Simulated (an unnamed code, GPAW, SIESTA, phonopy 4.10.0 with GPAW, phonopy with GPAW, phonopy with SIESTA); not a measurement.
# AlN (F-43m): zone-centre modes from displaced atoms

Aim: the zone-centre modes of AlN (F-43m) from the forces on displaced atoms, in more than one program.

Method: DFT LDA, scalar-relativistic, plane waves, GPAW PAW setups (first level), in GPAW 26.7.0.

## Step 1: Set-up

Symmetry: F-43m, No. 216, cubic system. The conventional cell has a = 4.368 Å, b = 4.368 Å, c = 4.368 Å, α = 90.00°, β = 90.00°, γ = 90.00°. Nearest to Al lie 4 N at 1.89 Å. N has 4 Al at 1.89 Å nearest. Farther neighbours and most contacts between anions are not listed.

Structure file:

```
Al N
1.0
     0.00000    2.18399    2.18399
     2.18399    0.00000    2.18399
     2.18399    2.18399    0.00000
Al N
1 1
Direct
  0.00000 0.00000 0.00000
  0.75000 0.75000 0.75000
```

## Step 2: A probe with smearing

A cheap run with smearing and empty bands tells whether the crystal has a gap, which sets the smearing width and the k meshes later on.

This step: DFT LDA, scalar-relativistic, plane waves, PAW (unnamed code).

input.yaml reads:

```yaml
crystal:
  lattice:
    - [0.0, 2.1839935596, 2.1839935596]
    - [2.1839935596, 0.0, 2.1839935596]
    - [2.1839935596, 2.1839935596, 0.0]
  atoms:
    - { symbol: Al, position: [0.0, 0.0, 0.0] }
    - { symbol: "N", position: [0.75, 0.75, 0.75] }
kpoints:
  mp_grid: { grid: [8, 8, 8] }
hamiltonian:
  xc: lda
scf:
  occupations: { method: gaussian, width: 0.1 }
output:
  forces: true
  stress: true
  eigenvalues: true
```

Started as:

```console
dft run input.yaml --threads 4 --pin off --max-ram 9216MiB --backend cpu --events-out ev --progress --plain --runs-dir out
```

Numbers of over 12 decimals in the logs are rounded to 6 here.

Log:

```text
Engine: dft, x86_64-unknown-linux-gnu
Pseudopotentials: kind: paw
Pseudopotential: Al, paw, valence charge 3, recommended cutoff 420 eV (normal), Al.paw
Pseudopotential: N, paw, valence charge 5, recommended cutoff 420 eV (normal), N.paw
Functional definition: SPW92
  exchange = slater_x
  correlation = pw_c
Crystal: 2 atoms, lattice volume = 20.835 Å³
Basis set: ecut = 420 eV, 411 PW (Γ)
Bands: 8, of which v1, the nominal top of the filled ones, is band 4 counted from 1 (3 counted from 0)
Symmetry: 24 space group operations
Space group: F-43m (ITA 216), of the structure as read, at distance tolerance 2.8e-5 Å
k-points: 29 of 512 (time reversal used)
Non-local potential: Al, projectors of the file, l = 0: 2, l = 1: 2, l = 2: 1
Non-local potential: N, projectors of the file, l = 0: 2, l = 1: 2, l = 2: 1
PAW form: soft (Blöchl's): semilocal exchange-correlation on the pseudo side does not see the compensation charge
[...]
E_ewald      = -296.603555
  E_core_change = 0.135761  (= ΣΔE_core)
  E_smearing   = -0.000000  (= −TS)
  E_closure    = -0.000000  (closes the sum)
  Σ components = -889.807438   (vs F -889.807438, Δ=0.00e0)
--- Forces (eV/Å), atoms counted from 1 ---
  atom   1  Al    -0.00000000     0.00000000     0.00000000
  atom   2  N      0.00000000    -0.00000000    -0.00000000
  max |Σ_I F_I| component: 2.13e-16 eV/Å
--- Stress (GPa, compression-positive) ---
       -3.604375       0.000000      -0.000000
       -0.000000      -3.604375       0.000000
       -0.000000       0.000000      -3.604375
  P = ⅓ Tr σ = -3.6044 GPa (-36.044 kbar)
--- Band table (eV; the first three rows and the last of 29) ---
  k-point 0: bands = ["-8.1394", "6.6761", "6.6761", "6.6761", "10.9052", "19.0345", "19.0345", "19.0345"]
  k-point 1: bands = ["-7.9076", "5.5048", "6.5973", "6.5973", "11.8249", "18.4704", "19.2041", "19.2041"]
  k-point 2: bands = ["-7.2692", "3.4189", "6.4191", "6.4191", "13.1019", "17.4843", "18.8105", "18.8105"]
  k-point 28: bands = ["-5.3067", "2.8612", "3.2064", "3.9586", "12.6399", "17.9144", "18.5093", "18.6516"]
[key lines of the parts left out:]
SCF converged after 6 iterations
Free energy (F): -889.807438 eV
Fermi energy:    8.297900 eV
```

It took 1.2 s on 4 threads of Intel Xeon 6975P-C (Granite Rapids), shared host; peak memory 0.32 GiB; 1.6 s of CPU time.

Numbers from this step:

* pressure: -3.604 GPa
* gap on the k-mesh: 3.244 eV
* volume per atom: 10.42 Å³

A gap of 3.2 eV opens on this mesh, so the crystal is taken as an insulator; the start stands at -3.6 GPa.

## Step 3: The level's own cell, GPAW LDA

A level has its own equilibrium cell, which is sought here; levels that aren't relaxed below take the first one's cell. Plane waves don't move with the atoms and converge with the cutoff; the PAW setups add fixed atomic parts.

This step: DFT LDA, scalar-relativistic, plane waves, GPAW PAW setups (GPAW 26.7.0).

relax.py reads:

```python
import os
import numpy as np
from ase.io import read, write
from gpaw import GPAW, PW, FermiDirac
from ase.constraints import FixSymmetry
from ase.optimize import BFGS
from ase.filters import FrechetCellFilter

def calculator(label):
    return GPAW(mode=PW(850), xc='LDA', kpts={'size': (8, 8, 8), 'gamma': True}, occupations=FermiDirac(0.01),
                convergence={'forces': 1e-4, 'density': 1e-7}, maxiter=200, txt=label + '.txt')

atoms = read('POSCAR')
atoms.set_constraint(FixSymmetry(atoms, symprec=1e-3))
atoms.calc = calculator('relax')
opt = BFGS(FrechetCellFilter(atoms), trajectory='relax.traj')
if not opt.run(fmax=0.002, steps=80):
    raise RuntimeError('relaxation not converged')
print('cell', atoms.cell.cellpar().round(4), 'volume per atom', round(atoms.get_volume() / len(atoms), 4))
```

POSCAR reads:

```
Al N 
 1.0000000000000000
     0.0000000000000000    2.1839935596000002    2.1839935596000002
     2.1839935596000002    0.0000000000000000    2.1839935596000002
     2.1839935596000002    2.1839935596000002    0.0000000000000000
 Al  N  
   1   1
Direct
  0.0000000000000000  0.0000000000000000 -0.0000000000000000
  0.7500000000000000  0.7500000000000000  0.7500000000000000
```

Started as:

```console
mpirun -n 4 gpaw python relax.py
```

Log:

```text
[clock times left out]
Step          Energy          fmax
BFGS:    0      -16.394378        0.162665
BFGS:    1      -16.395166        0.115939
BFGS:    2      -16.395708        0.001420
cell [ 3.0762  3.0762  3.0762 60.     60.     60.    ] volume per atom 10.2916
cell [ 3.0762  3.0762  3.0762 60.     60.     60.    ] volume per atom 10.2916
cell [ 3.0762  3.0762  3.0762 60.     60.     60.    ] volume per atom 10.2916
cell [ 3.0762  3.0762  3.0762 60.     60.     60.    ] volume per atom 10.2916
```

Step by step:

| step | energy less that of the first step (eV) | volume (Å³) |
| --- | --- | --- |
| 1 | 0.0000 | 20.83 |
| 2 | -0.0008 | 20.76 |
| 3 | -0.0013 | 20.58 |

| conventional cell, symmetrised | before | after | change |
| --- | --- | --- | --- |
| a (Å) | 4.368 | 4.350 | -0.4 % |
| b (Å) | 4.368 | 4.350 | -0.4 % |
| c (Å) | 4.368 | 4.350 | -0.4 % |
| volume (Å³/atom) | 10.42 | 10.29 | -1.2 % |

The relaxed structure:

```
Al N
1.0
     0.00000    2.17518    2.17518
     2.17518    0.00000    2.17518
     2.17518    2.17518    0.00000
Al N
1 1
Direct
  0.00000 0.00000 0.00000
  0.75000 0.75000 0.75000
```

Numbers from this step:

```yaml
volume_per_atom: 10.29 Å³
```

The cutoff is raised for this step, since the stress converges more slowly than the forces and a low one would shrink the cell.

## Step 4: Displaced cells, GPAW LDA (own cell)

At the zone centre all cells move alike, so single atoms of the unit cell are moved, by 0.02 Å along the few directions that symmetry leaves unlike.

forces.py reads:

```python
import os
import numpy as np
from ase.io import read, write
from gpaw import GPAW, PW, FermiDirac
from glob import glob
from ase.parallel import parprint, world

def calculator(label):
    return GPAW(mode=PW(600), xc='LDA', kpts={'size': (8, 8, 8), 'gamma': True}, occupations=FermiDirac(0.01),
                convergence={'forces': 1e-4, 'density': 1e-7}, maxiter=200, txt=label + '.txt')

forces = []
for name in sorted(glob('POSCAR-*')):
    atoms = read(name, format='vasp')
    atoms.calc = calculator(name.replace('POSCAR', 'disp'))
    forces.append(atoms.get_forces())
    parprint(name, 'energy', round(atoms.get_potential_energy(), 6), 'eV  largest force', round(float(abs(forces[-1]).max()), 5), 'eV/A', flush=True)
if world.rank == 0:
    np.save('forces.npy', np.array(forces))
```

POSCAR reads:

```
Al N 
 1.0000000000000000
     0.0000000000000000    2.1751774999999989    2.1751774999999998
     2.1751774999999993    0.0000000000000000    2.1751774999999993
     2.1751774999999993    2.1751774999999989    0.0000000000000000
 Al  N  
   1   1
Direct
  0.0000000000000000  0.0000000000000000  0.0000000000000000
  0.7500000000000001  0.7500000000000000  0.7500000000000000
```

displace.py reads:

```python
import phonopy
from phonopy.interface.calculator import read_crystal_structure, write_supercells_with_displacements

cell, info = read_crystal_structure('POSCAR', interface_mode='vasp')
ph = phonopy.Phonopy(cell, supercell_matrix=[1, 1, 1], primitive_matrix='P')
ph.generate_displacements(distance=0.02)
write_supercells_with_displacements('vasp', ph.supercell, ph.supercells_with_displacements)
ph.save('phonopy_disp.yaml')
print(len(ph.supercells_with_displacements), 'displaced supercells of', len(ph.supercell), 'atoms')
```

Started as:

```console
python displace.py
mpirun -n 4 gpaw python forces.py
```

Log:

```text
POSCAR-001 energy -16.204191 eV  largest force 0.21461 eV/A
POSCAR-002 energy -16.204191 eV  largest force 0.21462 eV/A
```

Worked out from the results:

- net force left over, by displaced cell: 0, 2.00e-5 eV/Å

The largest force component is 0.21 eV/Å. The forces are taken at 600 eV, well under the cutoff of the relaxation, so they carry a larger basis error.

## Step 5: Force constants by phonopy, GPAW LDA (own cell)

Forces over shifts give the constants, symmetry fills in the rest, and the drift of the forces is removed so that the acoustic modes vanish at Γ.

phonons.py reads:

```python
import numpy as np
import phonopy

ph = phonopy.load('phonopy_disp.yaml', produce_fc=False, is_nac=False)
f = np.load('forces.npy')
ph.forces = f - f.mean(axis=1, keepdims=True)
ph.produce_force_constants()
ph.symmetrize_force_constants()
ph.run_qpoints([[0, 0, 0]])
print('THz', np.round(ph.qpoints.frequencies[0], 3))
ph.set_irreps([0, 0, 0], degeneracy_tolerance=0.05)
ph.show_irreps()
```

Started as:

```console
python phonons.py
```

Log:

```text
THz [-0.    -0.     0.    20.056 20.056 20.056]

-------------------------------
  Irreducible representations
-------------------------------
q-point: [0. 0. 0.]
Point group: -43m
Point group at q-point: -43m

Original rotation matrices:

     1         2         3         4         5         6
 --------  --------  --------  --------  --------  --------
  1  0  0   0  1  0   0  0  1  -1 -1 -1  -1 -1 -1   1  0  0
  0  1  0   0  0  1  -1 -1 -1   1  0  0   0  0  1  -1 -1 -1
  0  0  1  -1 -1 -1   1  0  0   0  1  0   0  1  0   0  0  1

     7         8         9        10        11        12
 --------  --------  --------  --------  --------  --------
  0  1  0   0  0  1  -1 -1 -1   1  0  0   0  1  0   0  0  1
  1  0  0   0  1  0   1  0  0   0  1  0   0  0  1  -1 -1 -1
 -1 -1 -1   1  0  0   0  0  1  -1 -1 -1   1  0  0   0  1  0

    13        14        15        16        17        18
 --------  --------  --------  --------  --------  --------
  1  0  0   0  1  0   0  0  1  -1 -1 -1   0  1  0   0  0  1
 -1 -1 -1   1  0  0   0  1  0   0  0  1  -1 -1 -1   1  0  0
  0  1  0   0  0  1  -1 -1 -1   1  0  0   0  0  1  -1 -1 -1

    19        20        21        22        23        24
 --------  --------  --------  --------  --------  --------
 -1 -1 -1   1  0  0   0  0  1  -1 -1 -1   1  0  0   0  1  0
  0  1  0   0  0  1   1  0  0   0  1  0   0  0  1  -1 -1 -1
  1  0  0   0  1  0   0  1  0   0  0  1  -1 -1 -1   1  0  0

Transformation matrix:

 0.000  0.500  0.500
-0.500 -0.500  0.000
 0.500  0.000  0.500

Rotation matrices after transformation matrix:

     E        S4        C2        S4        C2        sgd
 --------  --------  --------  --------  --------  --------
  1  0  0   0  1  0  -1  0  0   0 -1  0   1  0  0   0  1  0
  0  1  0  -1  0  0   0 -1  0   1  0  0   0 -1  0   1  0  0
  0  0  1   0  0 -1   0  0  1   0  0 -1   0  0 -1   0  0  1

    C2        sgd       C3        sgd       C3        S4
 --------  --------  --------  --------  --------  --------
 -1  0  0   0 -1  0   0  0  1   0  0 -1   0  0  1   0  0 -1
  0  1  0  -1  0  0   1  0  0   0  1  0  -1  0  0   0 -1  0
  0  0 -1   0  0  1   0  1  0  -1  0  0   0 -1  0   1  0  0

    C3        sgd       C3        S4        C3        S4
 --------  --------  --------  --------  --------  --------
  0  0 -1   0  0  1   0  0 -1   0  0  1   0  1  0  -1  0  0
  1  0  0   0  1  0  -1  0  0   0 -1  0   0  0  1   0  0 -1
  0 -1  0   1  0  0   0  1  0  -1  0  0   1  0  0   0  1  0

    C3        sgd       C3        sgd       C3        S4
 --------  --------  --------  --------  --------  --------
  0 -1  0   1  0  0   0 -1  0   1  0  0   0  1  0  -1  0  0
  0  0  1   0  0 -1   0  0 -1   0  0  1   0  0 -1   0  0  1
 -1  0  0   0 -1  0   1  0  0   0  1  0  -1  0  0   0 -1  0

Character table:

  1 (  -0.000): T2
    ( 3,   0.0) ( 1, 180.0) ( 1, 180.0) ( 1, 180.0) ( 1, 180.0) ( 1,   0.0)
    ( 1, 180.0) ( 1,   0.0) ( 0,   0.0) ( 1,   0.0) ( 0,   0.0) ( 1, 180.0)
    ( 0,   0.0) ( 1,   0.0) ( 0,   0.0) ( 1, 180.0) ( 0,   0.0) ( 1, 180.0)
    ( 0,   0.0) ( 1,   0.0) ( 0,   0.0) ( 1,   0.0) ( 0,   0.0) ( 1, 180.0)

  4 (  20.056): T2
    ( 3,   0.0) ( 1, 180.0) ( 1, 180.0) ( 1, 180.0) ( 1, 180.0) ( 1,   0.0)
    ( 1, 180.0) ( 1,   0.0) ( 0,   0.0) ( 1,   0.0) ( 0,   0.0) ( 1, 180.0)
    ( 0,   0.0) ( 1,   0.0) ( 0,   0.0) ( 1, 180.0) ( 0,   0.0) ( 1, 180.0)
    ( 0,   0.0) ( 1,   0.0) ( 0,   0.0) ( 1,   0.0) ( 0,   0.0) ( 1, 180.0)
```

Worked out from the results:

- highest optical zone-centre mode (no LO-TO term): 669 cm⁻¹
- lowest optical zone-centre mode: 669 cm⁻¹

No LO-TO term; unit eigenvectors of the mass-weighted matrix. Modes at Γ, with each element's share of the kinetic energy:

| mode | frequency (cm⁻¹) | symmetry | Al % | N % |
| --- | --- | --- | --- | --- |
| 1 | 0.0 | T2 | 66 | 34 |
| 2 | 0.0 | T2 | 66 | 34 |
| 3 | 0.0 | T2 | 66 | 34 |
| 4 | 669.0 | T2 | 34 | 66 |
| 5 | 669.0 | T2 | 34 | 66 |
| 6 | 669.0 | T2 | 34 | 66 |

Displacements in mode 4 (669.0 cm⁻¹), the largest set to 1:
```
Al1  0.00  0.02 -0.52
N2   0.00 -0.04  1.00
```

The lowest optical mode at Γ lies at 669 cm⁻¹.

## Step 6: The level's own cell, SIESTA LDA DZP

A level has its own equilibrium cell, which is sought here; levels that aren't relaxed below take the first one's cell. Strictly confined atomic orbitals (DZP) keep the basis small; forces then carry an error of the basis and a ripple from the real-space grid.

This step: DFT LDA, numerical atomic orbitals (DZP), PseudoDojo norm-conserving pseudopotentials converted to PSML (SIESTA 5.4.2).

relax.py reads:

```python
import os
import numpy as np
from ase.io import read, write
from ase.units import Rydberg
from ase.calculators.siesta import Siesta
from ase.calculators.siesta.parameters import Species
from ase.constraints import FixSymmetry
from ase.optimize import BFGS
from ase.filters import FrechetCellFilter

def calculator(label):
    return Siesta(label='siesta', directory=label, command='mpirun -n 4 siesta < PREFIX.fdf > PREFIX.out', xc='PW92', basis_set='DZP',
                  energy_shift=0.005 * Rydberg, mesh_cutoff=800 * Rydberg, spin='non-polarized', pseudo_path=os.path.abspath('pseudo'), symlink_pseudos=True,
                  species=[Species(symbol=e, basis_set='DZP', pseudopotential=e + '.psml') for e in ['Al', 'N']],
                  fdf_arguments={'kgrid.MonkhorstPack': ['8 0 0 0.0', '0 8 0 0.0', '0 0 8 0.0'], 'SCF.DM.Tolerance': 1e-6, 'MaxSCFIterations': 200, 'SCF.MustConverge': True,
                                 'ElectronicTemperature': '0.01 eV', 'SCF.Mixer.Weight': 0.2, 'SCF.Mixer.History': 8, 'Diag.ParallelOverK': True,
                                 'Grid.CellSampling': ['0.5 0.5 0.0', '0.5 0.0 0.5', '0.0 0.5 0.5']})

atoms = read('POSCAR')
atoms.set_constraint(FixSymmetry(atoms, symprec=1e-3))
atoms.calc = calculator('relax')
opt = BFGS(FrechetCellFilter(atoms), trajectory='relax.traj')
if not opt.run(fmax=0.002, steps=80):
    raise RuntimeError('relaxation not converged')
print('cell', atoms.cell.cellpar().round(4), 'volume per atom', round(atoms.get_volume() / len(atoms), 4))
```

POSCAR is that of step 4.

Started as:

```console
python relax.py
```

Log:

```text
[clock times left out]
Step          Energy          fmax
BFGS:    0     -349.077548        0.029099
BFGS:    1     -349.077580        0.020975
BFGS:    2     -349.077618        0.000038
cell [ 3.0739  3.0739  3.0739 60.     60.     60.    ] volume per atom 10.2687
```

No atom moved by 0.005 Å in the relaxation.

Numbers from this step:

| Quantity | Value |
| --- | --- |
| volume per atom | 10.27 Å³ |

Its volume is 0.2 % below that of the first level.

## Step 7: Displaced cells, SIESTA LDA DZP (own cell)

forces.py reads:

```python
import os
import numpy as np
from ase.io import read, write
from ase.units import Rydberg
from ase.calculators.siesta import Siesta
from ase.calculators.siesta.parameters import Species
from glob import glob

def calculator(label):
    return Siesta(label='siesta', directory=label, command='mpirun -n 4 siesta < PREFIX.fdf > PREFIX.out', xc='PW92', basis_set='DZP',
                  energy_shift=0.005 * Rydberg, mesh_cutoff=800 * Rydberg, spin='non-polarized', pseudo_path=os.path.abspath('pseudo'), symlink_pseudos=True,
                  species=[Species(symbol=e, basis_set='DZP', pseudopotential=e + '.psml') for e in ['Al', 'N']],
                  fdf_arguments={'kgrid.MonkhorstPack': ['8 0 0 0.0', '0 8 0 0.0', '0 0 8 0.0'], 'SCF.DM.Tolerance': 1e-6, 'MaxSCFIterations': 200, 'SCF.MustConverge': True,
                                 'ElectronicTemperature': '0.01 eV', 'SCF.Mixer.Weight': 0.2, 'SCF.Mixer.History': 8, 'Diag.ParallelOverK': True,
                                 'Grid.CellSampling': ['0.5 0.5 0.0', '0.5 0.0 0.5', '0.0 0.5 0.5']})

forces = []
for name in sorted(glob('POSCAR-*')):
    atoms = read(name, format='vasp')
    atoms.calc = calculator(name.replace('POSCAR', 'disp'))
    forces.append(atoms.get_forces())
    print(name, 'energy', round(atoms.get_potential_energy(), 6), 'eV  largest force', round(float(abs(forces[-1]).max()), 5), 'eV/A', flush=True)
np.save('forces.npy', np.array(forces))
```

POSCAR reads:

```
Al N 
 1.0000000000000000
     0.0000000000000000    2.1735588000000003    2.1735587999999999
     2.1735587999999999    0.0000000000000000    2.1735587999999995
     2.1735587999999999    2.1735588000000003    0.0000000000000000
 Al  N  
   1   1
Direct
  0.0000000000000000  0.0000000000000000 -0.0000000000000000
  0.7500000000000001  0.7500000000000000  0.7499999999999999
```

displace.py is that of step 4.

Started as:

```console
python displace.py
python forces.py
```

Log:

```text
POSCAR-001 energy -349.07459 eV  largest force 0.21409 eV/A
POSCAR-002 energy -349.074592 eV  largest force 0.21406 eV/A
```

Numbers from this step:

| Item | Value |
| --- | --- |
| net force left over, by displaced cell | 4.00e-5, 1.20e-4 eV/Å |

The largest force component is 0.21 eV/Å.

(Continued in part 2 of 2.)

[Host names and launcher messages were left out of these logs when they were recorded.]

[Logs are printed without paths, hosts, clocks, repeated set-up lines and the standing remarks that a program may print on its own settings, such as how far it seeks lower states.]

[Hosts, paths, dates, database ids (printed as entryN), source tags and the programs' standing remarks are cut or masked in the printed files.]
